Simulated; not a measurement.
# KFeF3: parallel and opposed starts, part 2 of 2

A self-consistent run ends on one state, which hangs on the start. Several orders of KFeF3 are therefore started and their energies compared.

Plane-wave spin-polarised DFT; first run at PBEsol with U = 4.5 eV on Fe d; each input names its own settings.

So far, largest site moment (μB): step 2 (start 1: ferro +) 3.46; step 3 (start 2: antiferro q=(0,1/2,1/2) +−) 3.44.

## 4. Order 3, typed as antiferro q=(0,0,1/2) +−

Level of this step: PBEsol with U = 4.5 eV on Fe d; plane-wave spin-polarised DFT, collinear, default PAW files, self-consistent single point.

The density is converged from the given moments; the state reached depends on that start.

The shells start from the occupation matrices of the lowest run so far, in the hope that the orders share one orbital state.

This order needs a doubled cell of 10 atoms.

This run holds the same structure in another cell (b 8.240 → 4.120 Å, c 5.826 → 8.240 Å, α 45.0 → 90.0°).

File input.yaml:

```yaml
crystal:
  lattice:
    - [4.1198, 0.0, 0.0]
    - [0.0, 4.1198, 0.0]
    - [0.0, 0.0, 8.2396]
  atoms:
    - { symbol: K, position: [0.5, 0.5, 0.25] }
    - { symbol: K, position: [0.5, 0.5, 0.75] }
    - { symbol: Fe, position: [0.0, 0.0, 0.0], spin: 4.0 }
    - { symbol: Fe, position: [0.0, 0.0, 0.5], spin: -4.0 }
    - { symbol: F, position: [0.5, 0.0, 0.0] }
    - { symbol: F, position: [0.5, 0.0, 0.5] }
    - { symbol: F, position: [0.0, 0.5, 0.0] }
    - { symbol: F, position: [0.0, 0.5, 0.5] }
    - { symbol: F, position: [0.0, 0.0, 0.25] }
    - { symbol: F, position: [0.0, 0.0, 0.75] }
magnetization:
  spin_polarized: true
kpoints:
  mp_grid: { grid: [8, 8, 4] }
hamiltonian:
  xc: pbesol
  hubbard:
    occupation_matrices:
      a1_more:
        matrix:
          - [0.9945, 0.0, 0.0, -0.0004, 0.0]
          - [0.0, 0.998, 0.0, 0.0, 0.0]
          - [0.0, 0.0, 0.998, 0.0, 0.0]
          - [-0.0004, 0.0, 0.0, 0.995, 0.0]
          - [0.0, 0.0, 0.0, 0.0, 0.998]
      a1_less:
        matrix:
          - [0.0871, 0.0025, 0.0, 0.0002, 0.0]
          - [0.0025, 0.0298, 0.0, 0.004, 0.0]
          - [0.0, 0.0, 0.51, 0.0, -0.4819]
          - [0.0002, 0.004, 0.0, 0.0814, 0.0]
          - [0.0, 0.0, -0.4819, 0.0, 0.5158]
    sites:
      - { site: 2, l: d, u_eff: 4.5, starting_ns: [{ spin: up, occupation_matrix: a1_more }, { spin: down, occupation_matrix: a1_less }] }
      - { site: 3, l: d, u_eff: 4.5, starting_ns: [{ spin: up, occupation_matrix: a1_less }, { spin: down, occupation_matrix: a1_more }] }
scf:
  occupations: { method: fermi_dirac, width: 0.1 }
  lower_state_search: "off"
checkpoint:
  write: ground.run
  compress: false
  write_wavefunctions: false
  write_every: 100000
```

Command:

```
dft run input.yaml --threads 8 --pin off --max-ram 15360MiB --backend cpu --events-out ev --progress --plain --runs-dir out
```

Numbers of over 12 decimals in the logs are rounded to 6 here.

The log of the run:

```text
[...]
Crystal: 10 atoms, lattice volume = 139.849 Å³
Basis set: ecut = 420 eV, 2763 PW (Γ)
Bands: 60, of which v1, the nominal top of the filled ones, is band 46 counted from 1 (45 counted from 0)
Symmetry: 4 space group operations
k-points: 90 of 256
[...]
Starting moments: Σ|m| = 8 μB on 2 of 10 sites
[...]
Free energy (F): -16736.758535 eV
[...]
Internal energy: -16736.758535 eV  (E = F + TS)
E sigma→0 (E₀):  -16736.758535 eV
Entropy (-TS):   -0.000000 eV (-0.000 meV/atom)
Fermi energy:    7.818978 eV
[...]
--- Specified on-site occupations, and those of the state reported ---
  electrons in the specified blocks: 12.4152 specified, 12.4125 found
[...]
Occupation matrices written to <dir>
[key lines of the parts left out:]
SCF converged after 13 iterations
Magnetization: 0.0000 μB (46.0000 up, 46.0000 down)
```

Run time: 12 s. Hardware: 8 threads of Arm Neoverse V1, shared host; peak memory 1.5 GiB.

Site moment by atom:

| atom | site moment (μB) |
| --- | --- |
| K1 | 0.00 |
| K2 | 0.00 |
| Fe3 | 3.45 |
| Fe4 | -3.45 |
| F5 | 0.05 |
| F6 | -0.05 |
| F7 | 0.05 |
| F8 | -0.05 |
| F9 | 0.00 |
| F10 | 0.00 |

The run ends antiferromagnetic, with moments up to 3.45 μB, 3.05 meV an atom below the first run in free energy.

## 5. Start 4: antiferro q=(1/2,1/2,1/2) +−

To compare like with like, the orbital state of the lowest run so far is carried over.

This order needs a doubled cell of 10 atoms.

This run holds the same structure in another cell (a 4.120 → 8.240 Å, b 4.120 → 5.826 Å, c 8.240 → 5.826 Å, α 90.0 → 60.0°, β 90.0 → 45.0°, γ 90.0 → 45.0°).

input.yaml, the sections that differ from step 4:

```yaml
crystal:
  lattice:
    - [8.2396, 0.0, 0.0]
    - [4.1198, 4.1198, 0.0]
    - [4.1198, 0.0, 4.1198]
  atoms:
    - { symbol: K, position: [0.75, 0.5, 0.5] }
    - { symbol: K, position: [0.25, 0.5, 0.5] }
    - { symbol: Fe, position: [0.0, 0.0, 0.0], spin: 4.0 }
    - { symbol: Fe, position: [0.5, 0.0, 0.0], spin: -4.0 }
    - { symbol: F, position: [0.25, 0.0, 0.0] }
    - { symbol: F, position: [0.75, 0.0, 0.0] }
    - { symbol: F, position: [0.75, 0.5, 0.0] }
    - { symbol: F, position: [0.25, 0.5, 0.0] }
    - { symbol: F, position: [0.75, 0.0, 0.5] }
    - { symbol: F, position: [0.25, 0.0, 0.5] }
kpoints:
  mp_grid: { grid: [4, 8, 8] }
# magnetization, hamiltonian, scf, checkpoint: as in step 4
```

The log of the run:

```text
[...]
Crystal: 10 atoms, lattice volume = 139.849 Å³
Basis set: ecut = 420 eV, 2733 PW (Γ)
Bands: 60, of which v1, the nominal top of the filled ones, is band 46 counted from 1 (45 counted from 0)
Symmetry: 4 space group operations
k-points: 86 of 256
[...]
Starting moments: Σ|m| = 8 μB on 2 of 10 sites
[...]
Free energy (F): -16736.813807 eV
[...]
Internal energy: -16736.813807 eV  (E = F + TS)
E sigma→0 (E₀):  -16736.813807 eV
Entropy (-TS):   -0.000000 eV (-0.000 meV/atom)
Fermi energy:    7.785381 eV
[...]
--- Specified on-site occupations, and those of the state reported ---
  electrons in the specified blocks: 12.4152 specified, 12.4300 found
[...]
Occupation matrices written to <dir>
[key lines of the parts left out:]
SCF converged after 13 iterations
Magnetization: 0.0000 μB (46.0000 up, 46.0000 down)
```

It took 9.8 s on 8 threads; peak memory 1.5 GiB; 75 s of CPU time.

The run ends antiferromagnetic, with moments up to 3.43 μB, 8.57 meV an atom below the first run in free energy.

## 6. Run 5 (antiferro q=(0,1/2,1/2) +−)

The same order again, its shells started from the orbital state of the lowest run.

File input.yaml:

```yaml
crystal:
  lattice:
    - [4.1198, 0.0, 0.0]
    - [0.0, 8.2396, 0.0]
    - [0.0, 4.1198, 4.1198]
  atoms:
    - { symbol: K, position: [0.5, 0.0, 0.5] }
    - { symbol: K, position: [0.5, 0.5, 0.5] }
    - { symbol: Fe, position: [0.0, 0.0, 0.0], spin: 4.0 }
    - { symbol: Fe, position: [0.0, 0.5, 0.0], spin: -4.0 }
    - { symbol: F, position: [0.5, 0.0, 0.0] }
    - { symbol: F, position: [0.5, 0.5, 0.0] }
    - { symbol: F, position: [0.0, 0.25, 0.0] }
    - { symbol: F, position: [0.0, 0.75, 0.0] }
    - { symbol: F, position: [0.0, 0.75, 0.5] }
    - { symbol: F, position: [0.0, 0.25, 0.5] }
magnetization:
  spin_polarized: true
kpoints:
  mp_grid: { grid: [8, 4, 8] }
hamiltonian:
  xc: pbesol
  hubbard:
    occupation_matrices:
      a1_more:
        matrix:
          - [0.9943, 0.0, 0.0, 0.0, 0.0]
          - [0.0, 0.998, 0.0, 0.0001, 0.0]
          - [0.0, 0.0, 0.998, 0.0, 0.0]
          - [0.0, 0.0001, 0.0, 0.9943, 0.0]
          - [0.0, 0.0, 0.0, 0.0, 0.998]
      a1_less:
        matrix:
          - [0.0884, 0.0024, 0.0, -0.0026, 0.0]
          - [0.0024, 0.0302, 0.0, 0.0041, 0.0]
          - [0.0, 0.0, 0.5101, 0.0, -0.4821]
          - [-0.0026, 0.0041, 0.0, 0.0853, 0.0]
          - [0.0, 0.0, -0.4821, 0.0, 0.5156]
    sites:
      - { site: 2, l: d, u_eff: 4.5, starting_ns: [{ spin: up, occupation_matrix: a1_more }, { spin: down, occupation_matrix: a1_less }] }
      - { site: 3, l: d, u_eff: 4.5, starting_ns: [{ spin: up, occupation_matrix: a1_less }, { spin: down, occupation_matrix: a1_more }] }
scf:
  occupations: { method: fermi_dirac, width: 0.1 }
  lower_state_search: "off"
checkpoint:
  write: ground.run
  compress: false
  write_wavefunctions: false
  write_every: 100000
```

The log of the run:

```text
[...]
Crystal: 10 atoms, lattice volume = 139.849 Å³
Basis set: ecut = 420 eV, 2713 PW (Γ)
Bands: 60, of which v1, the nominal top of the filled ones, is band 46 counted from 1 (45 counted from 0)
Symmetry: 4 space group operations
k-points: 86 of 256
[...]
Starting moments: Σ|m| = 8 μB on 2 of 10 sites
[...]
Free energy (F): -16736.787566 eV
[...]
Internal energy: -16736.787566 eV  (E = F + TS)
E sigma→0 (E₀):  -16736.787566 eV
Entropy (-TS):   -0.000000 eV (-0.000 meV/atom)
Fermi energy:    7.782227 eV
[...]
--- Specified on-site occupations, and those of the state reported ---
  electrons in the specified blocks: 12.4244 specified, 12.4213 found
[...]
Occupation matrices written to <dir>
[key lines of the parts left out:]
SCF converged after 15 iterations
Magnetization: 0.0000 μB (46.0000 up, 46.0000 down)
```

The job ended after 12 s (8 threads; peak memory 1.5 GiB; 91 s of CPU time).

The run ends antiferromagnetic, with moments up to 3.44 μB, 5.95 meV an atom below the first run in free energy.

It ends on the same state as the earlier run of this order.

## 7. Run 6 (antiferro q=(0,0,1/2) +−)

An open shell under U can end in several orbital states, so this order is run again from the occupation matrices of the lowest run so far.

input.yaml, the sections that differ from step 6:

```yaml
crystal:
  lattice:
    - [4.1198, 0.0, 0.0]
    - [0.0, 4.1198, 0.0]
    - [0.0, 0.0, 8.2396]
  atoms:
    - { symbol: K, position: [0.5, 0.5, 0.25] }
    - { symbol: K, position: [0.5, 0.5, 0.75] }
    - { symbol: Fe, position: [0.0, 0.0, 0.0], spin: 4.0 }
    - { symbol: Fe, position: [0.0, 0.0, 0.5], spin: -4.0 }
    - { symbol: F, position: [0.5, 0.0, 0.0] }
    - { symbol: F, position: [0.5, 0.0, 0.5] }
    - { symbol: F, position: [0.0, 0.5, 0.0] }
    - { symbol: F, position: [0.0, 0.5, 0.5] }
    - { symbol: F, position: [0.0, 0.0, 0.25] }
    - { symbol: F, position: [0.0, 0.0, 0.75] }
kpoints:
  mp_grid: { grid: [8, 8, 4] }
# magnetization, hamiltonian, scf, checkpoint: as in step 6
```

The log of the run:

```text
[...]
Crystal: 10 atoms, lattice volume = 139.849 Å³
Basis set: ecut = 420 eV, 2763 PW (Γ)
Bands: 60, of which v1, the nominal top of the filled ones, is band 46 counted from 1 (45 counted from 0)
Symmetry: 4 space group operations
k-points: 90 of 256
[...]
Starting moments: Σ|m| = 8 μB on 2 of 10 sites
[...]
Free energy (F): -16736.758535 eV
[...]
Internal energy: -16736.758535 eV  (E = F + TS)
E sigma→0 (E₀):  -16736.758535 eV
Entropy (-TS):   -0.000000 eV (-0.000 meV/atom)
Fermi energy:    7.818965 eV
[...]
--- Specified on-site occupations, and those of the state reported ---
  electrons in the specified blocks: 12.4244 specified, 12.4125 found
[...]
Occupation matrices written to <dir>
[key lines of the parts left out:]
SCF converged after 13 iterations
Magnetization: 0.0000 μB (46.0000 up, 46.0000 down)
```

The job ended after 12 s (8 threads; peak memory 1.5 GiB; 89 s of CPU time).

The run ends antiferromagnetic, with moments up to 3.45 μB, 3.05 meV an atom below the first run in free energy.

It ends on the same state as the earlier run of this order.

## 8. Start 7: ferro +

The same order again, its shells started from the orbital state of the lowest run.

File input.yaml:

```yaml
crystal:
  lattice:
    - [4.1198, 0.0, 0.0]
    - [0.0, 4.1198, 0.0]
    - [0.0, 0.0, 4.1198]
  atoms:
    - { symbol: K, position: [0.5, 0.5, 0.5] }
    - { symbol: Fe, position: [0.0, 0.0, 0.0], spin: 4.0 }
    - { symbol: F, position: [0.5, 0.0, 0.0] }
    - { symbol: F, position: [0.0, 0.5, 0.0] }
    - { symbol: F, position: [0.0, 0.0, 0.5] }
magnetization:
  spin_polarized: true
kpoints:
  mp_grid: { grid: [8, 8, 8] }
hamiltonian:
  xc: pbesol
  hubbard:
    occupation_matrices:
      a1_more:
        matrix:
          - [0.9943, 0.0, 0.0, 0.0, 0.0]
          - [0.0, 0.998, 0.0, 0.0001, 0.0]
          - [0.0, 0.0, 0.998, 0.0, 0.0]
          - [0.0, 0.0001, 0.0, 0.9943, 0.0]
          - [0.0, 0.0, 0.0, 0.0, 0.998]
      a1_less:
        matrix:
          - [0.0884, 0.0024, 0.0, -0.0026, 0.0]
          - [0.0024, 0.0302, 0.0, 0.0041, 0.0]
          - [0.0, 0.0, 0.5101, 0.0, -0.4821]
          - [-0.0026, 0.0041, 0.0, 0.0853, 0.0]
          - [0.0, 0.0, -0.4821, 0.0, 0.5156]
    sites:
      - { site: 1, l: d, u_eff: 4.5, starting_ns: [{ spin: up, occupation_matrix: a1_more }, { spin: down, occupation_matrix: a1_less }] }
scf:
  occupations: { method: fermi_dirac, width: 0.1 }
  lower_state_search: "off"
checkpoint:
  write: ground.run
  compress: false
  write_wavefunctions: false
  write_every: 100000
```

The log of the run:

```text
[...]
Crystal: 5 atoms, lattice volume = 69.924 Å³
Basis set: ecut = 420 eV, 1357 PW (Γ)
Bands: 30, of which v1, the nominal top of the filled ones, is band 23 counted from 1 (22 counted from 0)
Symmetry: 4 space group operations
k-points: 170 of 512
[...]
Starting moments: Σ|m| = 4 μB on 1 of 5 sites
[...]
Free energy (F): -8368.364039 eV
[...]
Internal energy: -8368.364039 eV  (E = F + TS)
E sigma→0 (E₀):  -8368.364039 eV
Entropy (-TS):   -0.000000 eV (-0.000 meV/atom)
Fermi energy:    7.765261 eV
[...]
--- Specified on-site occupations, and those of the state reported ---
  electrons in the specified blocks: 6.2122 specified, 6.2015 found
[...]
Occupation matrices written to <dir>
[key lines of the parts left out:]
SCF converged after 13 iterations
Magnetization: 4.0000 μB (25.0000 up, 21.0000 down)
```

Wall time 10 s (8 threads); peak memory 0.88 GiB.

The run ends ferromagnetic, with moments up to 3.46 μB.

It ends on the same state as the earlier run of this order.

## 9. Ranking

Lowest of the starts tried; no proof of the ground state. Ranking, by row:

| typed order | final state | order kept | energy over the lowest (meV an atom) | energy (meV a magnetic atom) | largest moment (μB) | net moment (μB a cell) | atoms |
| --- | --- | --- | --- | --- | --- | --- | --- |
| antiferro q=(1/2,1/2,1/2) +- | antiferromagnetic | yes | 0 | 0 | 3.434 | 0 | 10 |
| antiferro q=(0,1/2,1/2) +- | antiferromagnetic | yes | 2.624 | 13.12 | 3.443 | 0 | 10 |
| antiferro q=(0,0,1/2) +- | antiferromagnetic | yes | 5.527 | 27.64 | 3.451 | 0 | 10 |
| ferro + | ferromagnetic | yes | 8.573 | 42.86 | 3.46 | 4 | 5 |

## 10. Check by the couplings

Couplings from a run on the lowest state (constrained moments), the nearest shells, then any above a tenth of the largest J:

| pair | distance (Å) | mean J (meV) | range within the shell (meV) |
| --- | --- | --- | --- |
| Fe–Fe | 4.12 | -3.46 | 0.015 |
| Fe–Fe | 5.83 | -0.0363 | 0.011 |
| Fe–Fe | 7.14 | -0.00103 | 0 |
| Fe–Fe | 8.24 | 0.0225 | 0 |
| Fe–Fe | 9.21 | 2.5e-4 | 0 |

With E = −Σ J e·e over ordered pairs, summed pair by pair out to 10.09 Å, the orders cost (meV a magnetic atom):

| typed order | self-consistent | from the couplings |
| --- | --- | --- |
| antiferro q=(1/2,1/2,1/2) +- | 0.0 | 0.0 |
| antiferro q=(0,1/2,1/2) +- | 13.1 | 13.3 |
| antiferro q=(0,0,1/2) +- | 27.6 | 27.1 |
| ferro + | 42.9 | 41.5 |

## 11. What came out

| Quantity | Value |
| --- | --- |
| lowest state found | antiferromagnetic (typed antiferro q=(1/2,1/2,1/2) +−) |
| largest site moment in that state | 3.43 μB |
| net moment a cell in that state | 0 μB |
| next state | antiferromagnetic, 13.1 meV a magnetic atom higher |

**Reading.** Of the runs that finished, the antiferromagnetic state from the start «antiferro q=(1/2,1/2,1/2) +−» lies lowest, with moments up to 3.43 μB, 13 meV a magnetic atom below the next, another antiferromagnetic state. The moments on Fe change by no more than 1 % between the orders, so they keep their size. The couplings rank the orders as the self-consistent runs do; the largest miss is 1.35 meV, on an order at 42.9 meV.

**Limits.** Only 4 distinct collinear end states were compared; further patterns, canted and longer-period orders are not in the ranking. The cell is a database entry; whether it is the phase that this substance takes at low temperature was not checked, so the results belong to this structure alone. The program's own search for lower states was off in the run that this rests on.

[Logs and program files are shortened in this print: banners, set-up blocks, solver, clock and traceback lines can be left out without a mark of their own.]

[Logs are printed without paths, hosts, clocks, repeated set-up lines and the standing remarks that a program may print on its own settings, such as how far it seeks lower states.]

[Hosts, paths, dates, database ids (printed as entryN), source tags and the programs' standing remarks are cut or masked in the printed files.]

[Where a cell is said to come from a database of computed structures, the database is the Materials Project.]
